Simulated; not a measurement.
## KAsF6 (R-3): H_i (bond centre, by F), q = −1

Aim: the structure, spin and electronic states of H_i (bond centre, by F) in KAsF6 (R-3) with charge −1. The model is a cell of 64 host atoms with 1 H put in.

Main program and level: unnamed code; plane-wave PAW DFT, PBEsol; relaxation and single points of a defect supercell at fixed charge in a uniform background.

### 1. Starting point

The cell holds 65 atoms: 8 K, 8 As, 48 F and 1 H. Its edges and angles: a = 9.871 Å, b = 9.871 Å, c = 9.871 Å, α = 98.2°, β = 98.2°, γ = 98.2°. It derives from KAsF6 (space group R-3). Nearest the centre at fractional (0.442, 0.431, 0.520): H65 at 0.00 Å, F14 at 0.86 Å, As58 at 0.89 Å, F23 at 1.94 Å, F32 at 1.96 Å, F37 at 1.96 Å, F43 at 1.99 Å, F52 at 2.64 Å. The cell carries charge −1.

The host's dielectric constants go in as inputs: (1.98, 1.98, 2.03) for the electrons alone, (8.00, 8.00, 5.61) with the ions, from a response run on this crystal (DFPT, PBEsol) at that run's own cell.

The cell's shortest repeat is 9.9 Å.

### 2. Relaxing the atoms, PBEsol

Each atom starts 0.05 Å or so off its site in a random direction. Forces are taken at one point at (¼, ¼, ¼). The cell holds 1 electron more than the neutral one, with a uniform background that keeps it neutral on the whole.

Input file qm1.relax/input.yaml:

```yaml
crystal:
  lattice:
    - [7.45954646, 4.30677116, 4.82164647]
    - [-7.45954646, 4.30677116, 4.82164647]
    - [0.0, -8.61354232, 4.82164647]
  atoms:
    - { symbol: K, position: [0.25, 0.25, 0.25] }
    - { symbol: As, position: [0.0, 0.0, 0.0] }
    - { symbol: F, position: [0.13879414, 0.46220658, 0.11197573] }
    - { symbol: F, position: [0.11197573, 0.13879414, 0.46220658] }
    - { symbol: F, position: [0.03779342, 0.38802427, 0.36120586] }
    - { symbol: F, position: [0.38802427, 0.36120586, 0.03779342] }
    - { symbol: F, position: [0.36120586, 0.03779342, 0.38802427] }
    - { symbol: F, position: [0.46220658, 0.11197573, 0.13879414] }
    - { symbol: K, position: [0.25, 0.25, 0.75] }
    - { symbol: As, position: [0.0, 0.0, 0.5] }
    - { symbol: F, position: [0.13879414, 0.46220658, 0.61197573] }
    - { symbol: F, position: [0.11197573, 0.13879414, 0.96220658] }
    - { symbol: F, position: [0.03779342, 0.38802427, 0.86120586] }
    - { symbol: F, position: [0.38802427, 0.36120586, 0.53779342] }
    - { symbol: F, position: [0.36120586, 0.03779342, 0.88802427] }
    - { symbol: F, position: [0.46220658, 0.11197573, 0.63879414] }
    - { symbol: K, position: [0.25, 0.75, 0.25] }
    - { symbol: As, position: [0.0, 0.5, 0.0] }
    - { symbol: F, position: [0.13879414, 0.96220658, 0.11197573] }
    - { symbol: F, position: [0.11197573, 0.63879414, 0.46220658] }
    - { symbol: F, position: [0.03779342, 0.88802427, 0.36120586] }
    - { symbol: F, position: [0.38802427, 0.86120586, 0.03779342] }
    - { symbol: F, position: [0.36120586, 0.53779342, 0.38802427] }
    - { symbol: F, position: [0.46220658, 0.61197573, 0.13879414] }
    - { symbol: K, position: [0.25, 0.75, 0.75] }
    - { symbol: As, position: [0.0, 0.5, 0.5] }
    - { symbol: F, position: [0.13879414, 0.96220658, 0.61197573] }
    - { symbol: F, position: [0.11197573, 0.63879414, 0.96220658] }
    - { symbol: F, position: [0.03779342, 0.88802427, 0.86120586] }
    - { symbol: F, position: [0.38802427, 0.86120586, 0.53779342] }
    - { symbol: F, position: [0.36120586, 0.53779342, 0.88802427] }
    - { symbol: F, position: [0.46220658, 0.61197573, 0.63879414] }
    - { symbol: K, position: [0.75, 0.25, 0.25] }
    - { symbol: As, position: [0.5, 0.0, 0.0] }
    - { symbol: F, position: [0.63879414, 0.46220658, 0.11197573] }
    - { symbol: F, position: [0.61197573, 0.13879414, 0.46220658] }
    - { symbol: F, position: [0.53779342, 0.38802427, 0.36120586] }
    - { symbol: F, position: [0.88802427, 0.36120586, 0.03779342] }
    - { symbol: F, position: [0.86120586, 0.03779342, 0.38802427] }
    - { symbol: F, position: [0.96220658, 0.11197573, 0.13879414] }
    - { symbol: K, position: [0.75, 0.25, 0.75] }
    - { symbol: As, position: [0.5, 0.0, 0.5] }
    - { symbol: F, position: [0.63879414, 0.46220658, 0.61197573] }
    - { symbol: F, position: [0.61197573, 0.13879414, 0.96220658] }
    - { symbol: F, position: [0.53779342, 0.38802427, 0.86120586] }
    - { symbol: F, position: [0.88802427, 0.36120586, 0.53779342] }
    - { symbol: F, position: [0.86120586, 0.03779342, 0.88802427] }
    - { symbol: F, position: [0.96220658, 0.11197573, 0.63879414] }
    - { symbol: K, position: [0.75, 0.75, 0.25] }
    - { symbol: As, position: [0.5, 0.5, 0.0] }
    - { symbol: F, position: [0.63879414, 0.96220658, 0.11197573] }
    - { symbol: F, position: [0.61197573, 0.63879414, 0.46220658] }
    - { symbol: F, position: [0.53779342, 0.88802427, 0.36120586] }
    - { symbol: F, position: [0.88802427, 0.86120586, 0.03779342] }
    - { symbol: F, position: [0.86120586, 0.53779342, 0.38802427] }
    - { symbol: F, position: [0.96220658, 0.61197573, 0.13879414] }
    - { symbol: K, position: [0.75, 0.75, 0.75] }
    - { symbol: As, position: [0.5, 0.5, 0.5] }
    - { symbol: F, position: [0.63879414, 0.96220658, 0.61197573] }
    - { symbol: F, position: [0.61197573, 0.63879414, 0.96220658] }
    - { symbol: F, position: [0.53779342, 0.88802427, 0.86120586] }
    - { symbol: F, position: [0.88802427, 0.86120586, 0.53779342] }
    - { symbol: F, position: [0.86120586, 0.53779342, 0.88802427] }
    - { symbol: F, position: [0.96220658, 0.61197573, 0.63879414] }
    - { symbol: H, position: [0.442025, 0.430776, 0.519555] }
  host:
    repeats: [2, 2, 2]
    atoms:
      - { symbol: K, position: [0.5, 0.5, 0.5] }
      - { symbol: As, position: [0.0, 0.0, 0.0] }
      # ... 6 more atoms of the perfect host
total_charge: -1
basis:
  ecutwfc: 420
  xc_grid: 2
hamiltonian:
  xc: pbesol
kpoints:
  mp_grid: { grid: [1, 1, 1], shift: [0.25, 0.25, 0.25] }
scf:
  occupations: { method: fixed }
  max_iter: 100
output:
  forces: true
  charged_corrections:
    epsilon: [1.98, 1.98, 2.03]
    static_epsilon: [8.0, 8.0, 5.61]
    defect_position: [0.442025, 0.430776, 0.519555]
relax:
  f_tol: 0.02
  max_steps: 80
  random_displacement: { amplitude: 0.05, seed: 1426 }
checkpoint:
  write: "../qm1.relax.run"
  compress: false
  write_wavefunctions: true
  write_every: 100000
```

Started as:

```console
> dft run input.yaml --threads 4 --pin off --max-ram 7536MiB --backend cpu --events-out ev --progress --plain --runs-dir out
```

Numbers of over 12 decimals in the logs are rounded to 6 here.

The log of the run:

```text
[... repeated set-up lines and file paths are left out, and long positions are rounded to six places ...]
Engine: dft, aarch64-unknown-linux-gnu
Pseudopotentials: kind: paw
Pseudopotential: K, paw, valence charge 9, recommended cutoff 420 eV (normal), K.paw
Pseudopotential: As, paw, valence charge 15, recommended cutoff 420 eV (normal), As.paw
Pseudopotential: F, paw, valence charge 7, recommended cutoff 420 eV (normal), F.paw
Pseudopotential: H, paw, valence charge 1, recommended cutoff 420 eV (normal), H.paw
Functional definition: PBEsol
  exchange = pbesol_x
  correlation = pbesol_c
Crystal: 65 atoms, lattice volume = 929.417 Å³
Basis set: ecut = 420 eV, 18215 PW (Γ), exchange–correlation on 144×144×144 points (8 copies of the dense FFT grid, shifted against one another)
Bands: 330, of which v1, the nominal top of the filled ones, is band 265 counted from 1 (264 counted from 0)
Symmetry: 1 space group operations
k-points: 1
Non-local potential: K, projectors of the file, l = 0: 3, l = 1: 2, l = 2: 2
Non-local potential: As, projectors of the file, l = 0: 2, l = 1: 2, l = 2: 3, l = 3: 1
Non-local potential: F, projectors of the file, l = 0: 2, l = 1: 2, l = 2: 1
Non-local potential: H, projectors of the file, l = 0: 2, l = 1: 1
PAW form: soft (Blöchl's): semilocal exchange-correlation on the pseudo side does not see the compensation charge
PAW frozen core: K, regenerated for the run's functional, and the local potential with it (the file was generated under x = pbe(κ = 0.804, μ = 0.219515), c = pbe(β = 0.066725))
PAW frozen core: As, regenerated for the run's functional, and the local potential with it (the file was generated under x = pbe(κ = 0.804, μ = 0.219515), c = pbe(β = 0.066725))
PAW frozen core: F, regenerated for the run's functional, and the local potential with it (the file was generated under x = pbe(κ = 0.804, μ = 0.219515), c = pbe(β = 0.066725))
PAW one-centre angular grid: K, 110 points (default); XC on 64 Gauss nodes
PAW one-centre angular grid: As, 590 points (default); XC on 64 Gauss nodes
PAW one-centre angular grid: F, 110 points (default); XC on 64 Gauss nodes
PAW one-centre angular grid: H, 110 points (default); XC on 64 Gauss nodes
Initial density: superposition of atomic densities (neutral atoms scaled as one to the charged cell's electrons: chi_scale 0, normalization atom), corrected by the library's trained network
Initial wavefunctions: pseudopotential atomic-orbital guess
Functional: x = pbesol(κ = 0.804, μ = 0.123457), c = pbesol(β = 0.046)
SCF iter   1: F=—  HF=-89068.036781 eV  |F-HF|=—  |Δ(HF+E_count)|=         —  Δρ=2.72e-2  dr2=8.41e0  ethr=1.77e-3  ⟨swp⟩=4.0  Hψ=1214  notcnv=0  defer=59
preconditioner: auto → Resta (q_TF=auto, 2.484 Å⁻¹)  ε∞=2.9  [insulator: Δε(μ)=2.754 eV  Ē_g=18.618 eV  n_scr=230 (ndim 8)  ℏωp=25.8 eV  f_vac=0.210  ε∞_Penn≈2.9]
SCF iter   2: F=—  HF=-89065.519558 eV  |F-HF|=—  |Δ(HF+E_count)|=    2.52e0  Δρ=9.89e-3  dr2=1.04e0  ethr=1.59e-3  ⟨swp⟩=3.0  Hψ=626  notcnv=0  defer=59
SCF iter   3: F=—  HF=-89065.321125 eV  |F-HF|=—  |Δ(HF+E_count)|=   1.98e-1  Δρ=1.26e-2  dr2=1.86e0  ethr=1.96e-4  ⟨swp⟩=3.0  Hψ=623  notcnv=0  defer=62
SCF iter   4: F=—  HF=-89065.547886 eV  |F-HF|=—  |Δ(HF+E_count)|=   2.27e-1  Δρ=9.50e-3  dr2=1.62e0  ethr=1.96e-4  ⟨swp⟩=2.0  Hψ=621  notcnv=0  defer=60
SCF iter   5: F=—  HF=-89065.366194 eV  |F-HF|=—  |Δ(HF+E_count)|=   1.82e-1  Δρ=7.04e-3  dr2=9.70e-1  ethr=1.96e-4  ⟨swp⟩=1.0  Hψ=354  notcnv=0  defer=58
SCF iter   6: F=—  HF=-89065.238517 eV  |F-HF|=—  |Δ(HF+E_count)|=   1.28e-1  Δρ=4.14e-3  dr2=2.37e-1  ethr=1.83e-4  ⟨swp⟩=2.0  Hψ=410  notcnv=0  defer=60
SCF iter   7: F=—  HF=-89065.234033 eV  |F-HF|=—  |Δ(HF+E_count)|=   4.48e-3  Δρ=1.83e-3  dr2=6.84e-2  ethr=4.48e-5  ⟨swp⟩=1.0  Hψ=354  notcnv=0  defer=58
SCF iter   8: F=—  HF=-89065.233244 eV  |F-HF|=—  |Δ(HF+E_count)|=   7.89e-4  Δρ=1.82e-3  dr2=6.28e-2  ethr=1.29e-5  ⟨swp⟩=2.0  Hψ=273  notcnv=0  defer=59
SCF iter   9: F=—  HF=-89065.230854 eV  |F-HF|=—  |Δ(HF+E_count)|=   2.39e-3  Δρ=1.17e-3  dr2=2.38e-2  ethr=1.19e-5  ⟨swp⟩=1.0  Hψ=272  notcnv=0  defer=58
SCF iter  10: F=—  HF=-89065.229600 eV  |F-HF|=—  |Δ(HF+E_count)|=   1.25e-3  Δρ=1.31e-4  dr2=2.66e-4  ethr=4.48e-6  ⟨swp⟩=2.0  Hψ=273  notcnv=0  defer=58
SCF iter  11: F=—  HF=-89065.230104 eV  |F-HF|=—  |Δ(HF+E_count)|=   5.04e-4  Δρ=1.80e-4  dr2=5.73e-4  ethr=5.03e-8  ⟨swp⟩=2.0  Hψ=535  notcnv=0  defer=58
SCF iter  12: F=-89065.230075 eV  HF=-89065.230077 eV  |F-HF|=1.27e-6  |Δ(HF+E_count)|=   2.73e-5  Δρ=1.30e-5  dr2=1.86e-6  ethr=1.89e-9  ⟨swp⟩=3.0  Hψ=1135  notcnv=0
SCF 1 converged in 12 iterations: F = -89065.230075 eV  dr2 = 1.86e-6
  greatest PAW one-centre occupation: 1.000 electrons in one spin orbital (limit 2), on the As atom at site 33 (counted from 0), in its partial waves of l = 2
relax step   1: F+E_penalty+E_count = -89065.23007546 eV  Δ(F+E_penalty+E_count) = +0.000e0 eV  max|allowed force component| = 6.032e1 eV/Å  Δτ_max = 0.0000 Å  (12 SCF iters, dr2 threshold 1.00e-5 eV, accepted)
[... the SCF cycles and remarks between the steps are left out from here to the last step ...]
relax step   2: F+E_penalty+E_count = -89079.78958671 eV  Δ(F+E_penalty+E_count) = -1.456e1 eV  max|allowed force component| = 1.787e1 eV/Å  Δτ_max = 0.1957 Å  (9 SCF iters, dr2 threshold 1.00e-4 eV, accepted)
relax step   3: F+E_penalty+E_count = -89084.61650658 eV  Δ(F+E_penalty+E_count) = -4.827e0 eV  max|allowed force component| = 5.782e0 eV/Å  Δτ_max = 0.1948 Å  (6 SCF iters, dr2 threshold 1.00e-4 eV, accepted)
relax step   4: F+E_penalty+E_count = -89086.37927845 eV  Δ(F+E_penalty+E_count) = -1.763e0 eV  max|allowed force component| = 2.669e0 eV/Å  Δτ_max = 0.1994 Å  (6 SCF iters, dr2 threshold 1.00e-4 eV, accepted)
relax step   5: F+E_penalty+E_count = -89087.02296294 eV  Δ(F+E_penalty+E_count) = -6.437e-1 eV  max|allowed force component| = 1.570e0 eV/Å  Δτ_max = 0.1949 Å  (6 SCF iters, dr2 threshold 1.00e-4 eV, accepted)
relax step   6: F+E_penalty+E_count = -89087.26845764 eV  Δ(F+E_penalty+E_count) = -2.455e-1 eV  max|allowed force component| = 1.410e0 eV/Å  Δτ_max = 0.1918 Å  (7 SCF iters, dr2 threshold 1.00e-4 eV, accepted)
relax step   7: F+E_penalty+E_count = -89087.12758785 eV  Δ(F+E_penalty+E_count) = +1.409e-1 eV  max|allowed force component| = 1.665e0 eV/Å  Δτ_max = 0.2000 Å  (7 SCF iters, dr2 threshold 1.00e-4 eV, rejected (line search))
relax step   8: F+E_penalty+E_count = -89087.41505966 eV  Δ(F+E_penalty+E_count) = -1.466e-1 eV  max|allowed force component| = 8.728e-1 eV/Å  Δτ_max = 0.0955 Å  (9 SCF iters, accepted)
relax step   9: F+E_penalty+E_count = -89087.46983112 eV  Δ(F+E_penalty+E_count) = -5.477e-2 eV  max|allowed force component| = 4.738e-1 eV/Å  Δτ_max = 0.1000 Å  (5 SCF iters, dr2 threshold 1.00e-4 eV, accepted)
relax step  10: F+E_penalty+E_count = -89087.48029302 eV  Δ(F+E_penalty+E_count) = -1.046e-2 eV  max|allowed force component| = 9.052e-1 eV/Å  Δτ_max = 0.1388 Å  (7 SCF iters, dr2 threshold 6.61e-5 eV, accepted)
relax step  11: F+E_penalty+E_count = -89087.50371092 eV  Δ(F+E_penalty+E_count) = -2.342e-2 eV  max|allowed force component| = 1.101e-1 eV/Å  Δτ_max = 0.0679 Å  (5 SCF iters, dr2 threshold 1.00e-4 eV, accepted)
relax step  12: F+E_penalty+E_count = -89087.50287144 eV  Δ(F+E_penalty+E_count) = +8.395e-4 eV  max|allowed force component| = 1.188e-1 eV/Å  Δτ_max = 0.0453 Å  (7 SCF iters, dr2 threshold 7.57e-7 eV, rejected (line search))
relax step  13: F+E_penalty+E_count = -89087.50574286 eV  Δ(F+E_penalty+E_count) = -2.032e-3 eV  max|allowed force component| = 8.237e-2 eV/Å  Δτ_max = 0.0218 Å  (8 SCF iters, accepted)
relax step  14: F+E_penalty+E_count = -89087.50683670 eV  Δ(F+E_penalty+E_count) = -1.094e-3 eV  max|allowed force component| = 6.422e-2 eV/Å  Δτ_max = 0.0255 Å  (7 SCF iters, dr2 threshold 4.24e-7 eV, accepted)
relax step  15: F+E_penalty+E_count = -89087.50733426 eV  Δ(F+E_penalty+E_count) = -4.976e-4 eV  max|allowed force component| = 2.921e-2 eV/Å  Δτ_max = 0.0123 Å  (5 SCF iters, dr2 threshold 2.31e-6 eV, accepted)
SCF iter   1: F=—  HF=-89087.507493 eV  |F-HF|=—  |Δ(HF+E_count)|=         —  Δρ=7.25e-4  dr2=1.69e-3  ethr=2.52e-6  ⟨swp⟩=5.0  Hψ=658  notcnv=0  defer=63
SCF iter   2: F=—  HF=-89087.507078 eV  |F-HF|=—  |Δ(HF+E_count)|=   4.14e-4  Δρ=3.37e-4  dr2=3.06e-4  ethr=3.19e-7  ⟨swp⟩=2.0  Hψ=515  notcnv=0  defer=58
SCF iter   3: F=—  HF=-89087.507031 eV  |F-HF|=—  |Δ(HF+E_count)|=   4.72e-5  Δρ=7.00e-5  dr2=2.49e-5  ethr=5.78e-8  ⟨swp⟩=2.0  Hψ=536  notcnv=0  defer=58
SCF iter   4: F=—  HF=-89087.507548 eV  |F-HF|=—  |Δ(HF+E_count)|=   5.17e-4  Δρ=3.11e-5  dr2=5.77e-6  ethr=4.71e-9  ⟨swp⟩=3.0  Hψ=478  notcnv=0  defer=58
SCF iter   5: F=—  HF=-89087.507548 eV  |F-HF|=—  |Δ(HF+E_count)|=   4.50e-7  Δρ=6.72e-6  dr2=4.48e-7  ethr=1.09e-9  ⟨swp⟩=2.0  Hψ=445  notcnv=0  defer=58
SCF iter   6: F=—  HF=-89087.507548 eV  |F-HF|=—  |Δ(HF+E_count)|=   1.50e-7  Δρ=4.78e-6  dr2=1.47e-7  ethr=1.89e-11  ⟨swp⟩=4.0  Hψ=999  notcnv=0
SCF iter   7: F=-89087.507548 eV  HF=-89087.507548 eV  |F-HF|=5.84e-9  |Δ(HF+E_count)|=   2.97e-9  Δρ=1.26e-6  dr2=1.22e-8  ethr=1.89e-11  ⟨swp⟩=4.0  Hψ=944  notcnv=0
SCF 16 converged in 7 iterations: F = -89087.507548 eV  dr2 = 1.22e-8
relax step  16: F+E_penalty+E_count = -89087.50754812 eV  Δ(F+E_penalty+E_count) = -2.139e-4 eV  max|allowed force component| = 1.300e-2 eV/Å  Δτ_max = 0.0071 Å  (7 SCF iters, accepted)
NSCF: frozen V_eff on 1 k-points
the band table was solved once a step of the walk had ended and its energy, with any forces and stress, was formed, with the checks that follow a solve (1385 applications of the Hamiltonian). They found nothing against the state; [...]
SCF converged after 7 iterations
Free energy (F): -89087.507548 eV
Harris-Foulkes:  -89087.507548 eV  (|F-HF|=5.84e-9)
Internal energy: -89087.507548 eV  (E = F + TS)
E sigma→0 (E₀):  -89087.507548 eV
Fermi energy:    3.365160 eV
--- Per-component energies (eV) ---
  E_band       = -5935.293643
  E_kinetic    = 12772.891323
  E_local      = -58506.524119  (includes V_loc(G=0)·N_el)
  E_nonlocal   = -1630.668795
  E_hartree    = 24946.107547
  E_xc         = -5461.603107
  E_vxc        = -6800.958931  (∫ρ·V_xc dr)
  E_paw        = -29805.672798  (= ΣΔE_a)
  E_vpaw       = -1662.343893  (= ΣTr[D̂ρ^β])
  E_aug_tail   = 0.096312  (compensation charges beyond the density's cutoff)
  E_ewald      = -31412.765669
  E_core_change = 10.631757  (= ΣΔE_core)
  E_smearing   = -0.000000  (= −TS)
  E_closure    = 0.000000  (closes the sum)
  E_deformation_potential = -11.032869  (in the stress; not in F)
  Σ components = -89087.507548   (vs F -89087.507548, Δ=0.00e0)
--- Forces (eV/Å), atoms counted from 1 ---
  atom   1  K      0.00081653    -0.00135094    -0.00174489
  atom   2  As    -0.00397227     0.00038486    -0.00479291
  [... 8 atoms left out ...]
  atom  11  F     -0.00089188     0.00268849    -0.00351978
  [... 2 atoms left out ...]
  atom  14  F     -0.00121169    -0.00886647    -0.00221366
  [... 8 atoms left out ...]
  atom  23  F      0.00030176     0.00169580     0.00073590
  [... 8 atoms left out ...]
  atom  32  F     -0.00338989    -0.00089642     0.00408704
  [... 4 atoms left out ...]
  atom  37  F      0.00344198     0.00257946    -0.00185193
  [... 5 atoms left out ...]
  atom  43  F      0.00702427    -0.00167096     0.00538668
  [... 8 atoms left out ...]
  atom  52  F     -0.00117417     0.00702361     0.00332968
  [... 5 atoms left out ...]
  atom  58  As    -0.00542036    -0.01300160    -0.01184934
  [... 6 atoms left out ...]
  atom  65  H     -0.00011357     0.00852830     0.00670805
  max |Σ_I F_I| component: 6.04e-5 eV/Å
--- Charged-cell corrections in eV (Makov–Payne, q = -1.000 e, ε = [8.000, 8.000, 5.610]) ---
  F (periodic)     = -89087.507548  (uncorrected; the corrections below are reported, never added to it)
  E_corr1          = +0.294588  (monopole, q²α_M/2ε̄L, of the cell on which ε is isotropic)
  F Makov-Payne    = -89087.212960  (F + E_corr1; no measured alignment; for a localised charge, not one spread in a band: unchecked)
  no potential alignment in this run, which stands beside a crystal: run the host's input off dft write-host-input, and read the two finished runs by dft place-levels (neither reads a slab, a wire or a sheet, whose cell leaves a vacuum)
--- Band table (eV) ---
  k-point 0: bands = ["-34.7557", "-34.7527", "-34.7515", "-34.7496", [... 322 left out ...] "13.3849", "13.4251", "13.4587", "13.4794"]
--- Relaxed structure (16 steps of the walk, 14 accepted, 0 SCFs on fresh bases) ---
  F+E_penalty+E_count = -89087.50754812 eV   max|allowed force component| = 1.300e-2 eV/Å
  atoms:
    - { symbol: K, position: [0.271100, 0.273473, 0.257955] }
    - { symbol: As, position: [-0.001900, 0.002063, 0.006172] }
    [... 8 atoms left out ...]
    - { symbol: F, position: [0.149832, 0.474380, 0.617703] }
    [... 2 atoms left out ...]
    - { symbol: F, position: [0.304615, 0.280674, 0.547000] }
    [... 8 atoms left out ...]
    - { symbol: F, position: [0.363308, 0.551345, 0.377695] }
    [... 8 atoms left out ...]
    - { symbol: F, position: [0.489516, 0.652189, 0.648117] }
    [... 4 atoms left out ...]
    - { symbol: F, position: [0.550474, 0.387112, 0.349252] }
    [... 5 atoms left out ...]
    - { symbol: F, position: [0.677802, 0.485168, 0.618989] }
    [... 8 atoms left out ...]
    - { symbol: F, position: [0.619982, 0.641794, 0.451113] }
    [... 5 atoms left out ...]
    - { symbol: As, position: [0.510897, 0.507455, 0.505141] }
    [... 6 atoms left out ...]
    - { symbol: H, position: [0.380209, 0.359650, 0.554049] }
```

Run time: 6.5 min. Hardware: 4 threads of Arm Neoverse N1, shared host; peak memory 2 GiB; 25 min of CPU time.

Step by step:

```
step  energy less that of the first step (eV)  largest force component (eV/Å)
   1                                   0.0000                         60.3182
   2                                 -14.5595                         17.8694
   3                                 -19.3864                          5.7820
   4                                 -21.1492                          2.6692
   5                                 -21.7929                          1.5703
   6                                 -22.0384                          1.4104
   7                                 -21.8975                          1.6647
   8                                 -22.1850                          0.8728
   9                                 -22.2398                          0.4738
  10                                 -22.2502                          0.9052
  11                                 -22.2736                          0.1101
  12                                 -22.2728                          0.1188
  13                                 -22.2757                          0.0824
  14                                 -22.2768                          0.0642
  15                                 -22.2773                          0.0292
  16                                 -22.2775                          0.0130
```

Relaxation steps 7, 12 were tried and not accepted.

The atoms that moved most (Å, from the sites as typed, ahead of the random displacement, the mean shift of all atoms taken out):

```csv
atom,dx,dy,dz,length
F14,-0.018,-0.791,-0.740,1.083
H65,0.073,-0.875,-0.469,0.995
F4,-0.160,0.097,-0.405,0.446
F32,-0.093,0.205,0.376,0.439
F43,0.123,0.201,0.338,0.412
K9,-0.056,-0.392,-0.097,0.408
F39,0.011,-0.218,-0.285,0.359
K25,0.253,0.186,0.078,0.324
```

The largest force component ends at 0.0130 eV/Å, within the tolerance of 0.02 eV/Å. The energy fell by 22.28 eV, counted from the randomly displaced start.

Neighbours of H65 at the end:

```csv
atom,distance (Å)
F14,0.987
As58,1.967
F23,2.754
F11,2.790
F37,2.824
F32,2.904
K1,2.927
F16,2.944
F43,2.963
```

Among the bonds that opened: F14–As58 1.75 to 2.92 Å.

(Part 1 of 2 ends here.)

[Logs are printed without paths, hosts, clocks, repeated set-up lines and the standing remarks that a program may print on its own settings, such as how far it seeks lower states.]

[Hosts, paths, dates, database ids (printed as entryN), source tags and the programs' standing remarks are cut or masked in the printed files.]

[A defect's name tells the site on which it was built; relaxed atoms can leave that site.]

[For some hosts the program warned that the k-mesh of the response run may be too coarse for force constants and the static dielectric constant; such warnings are not shown here.]
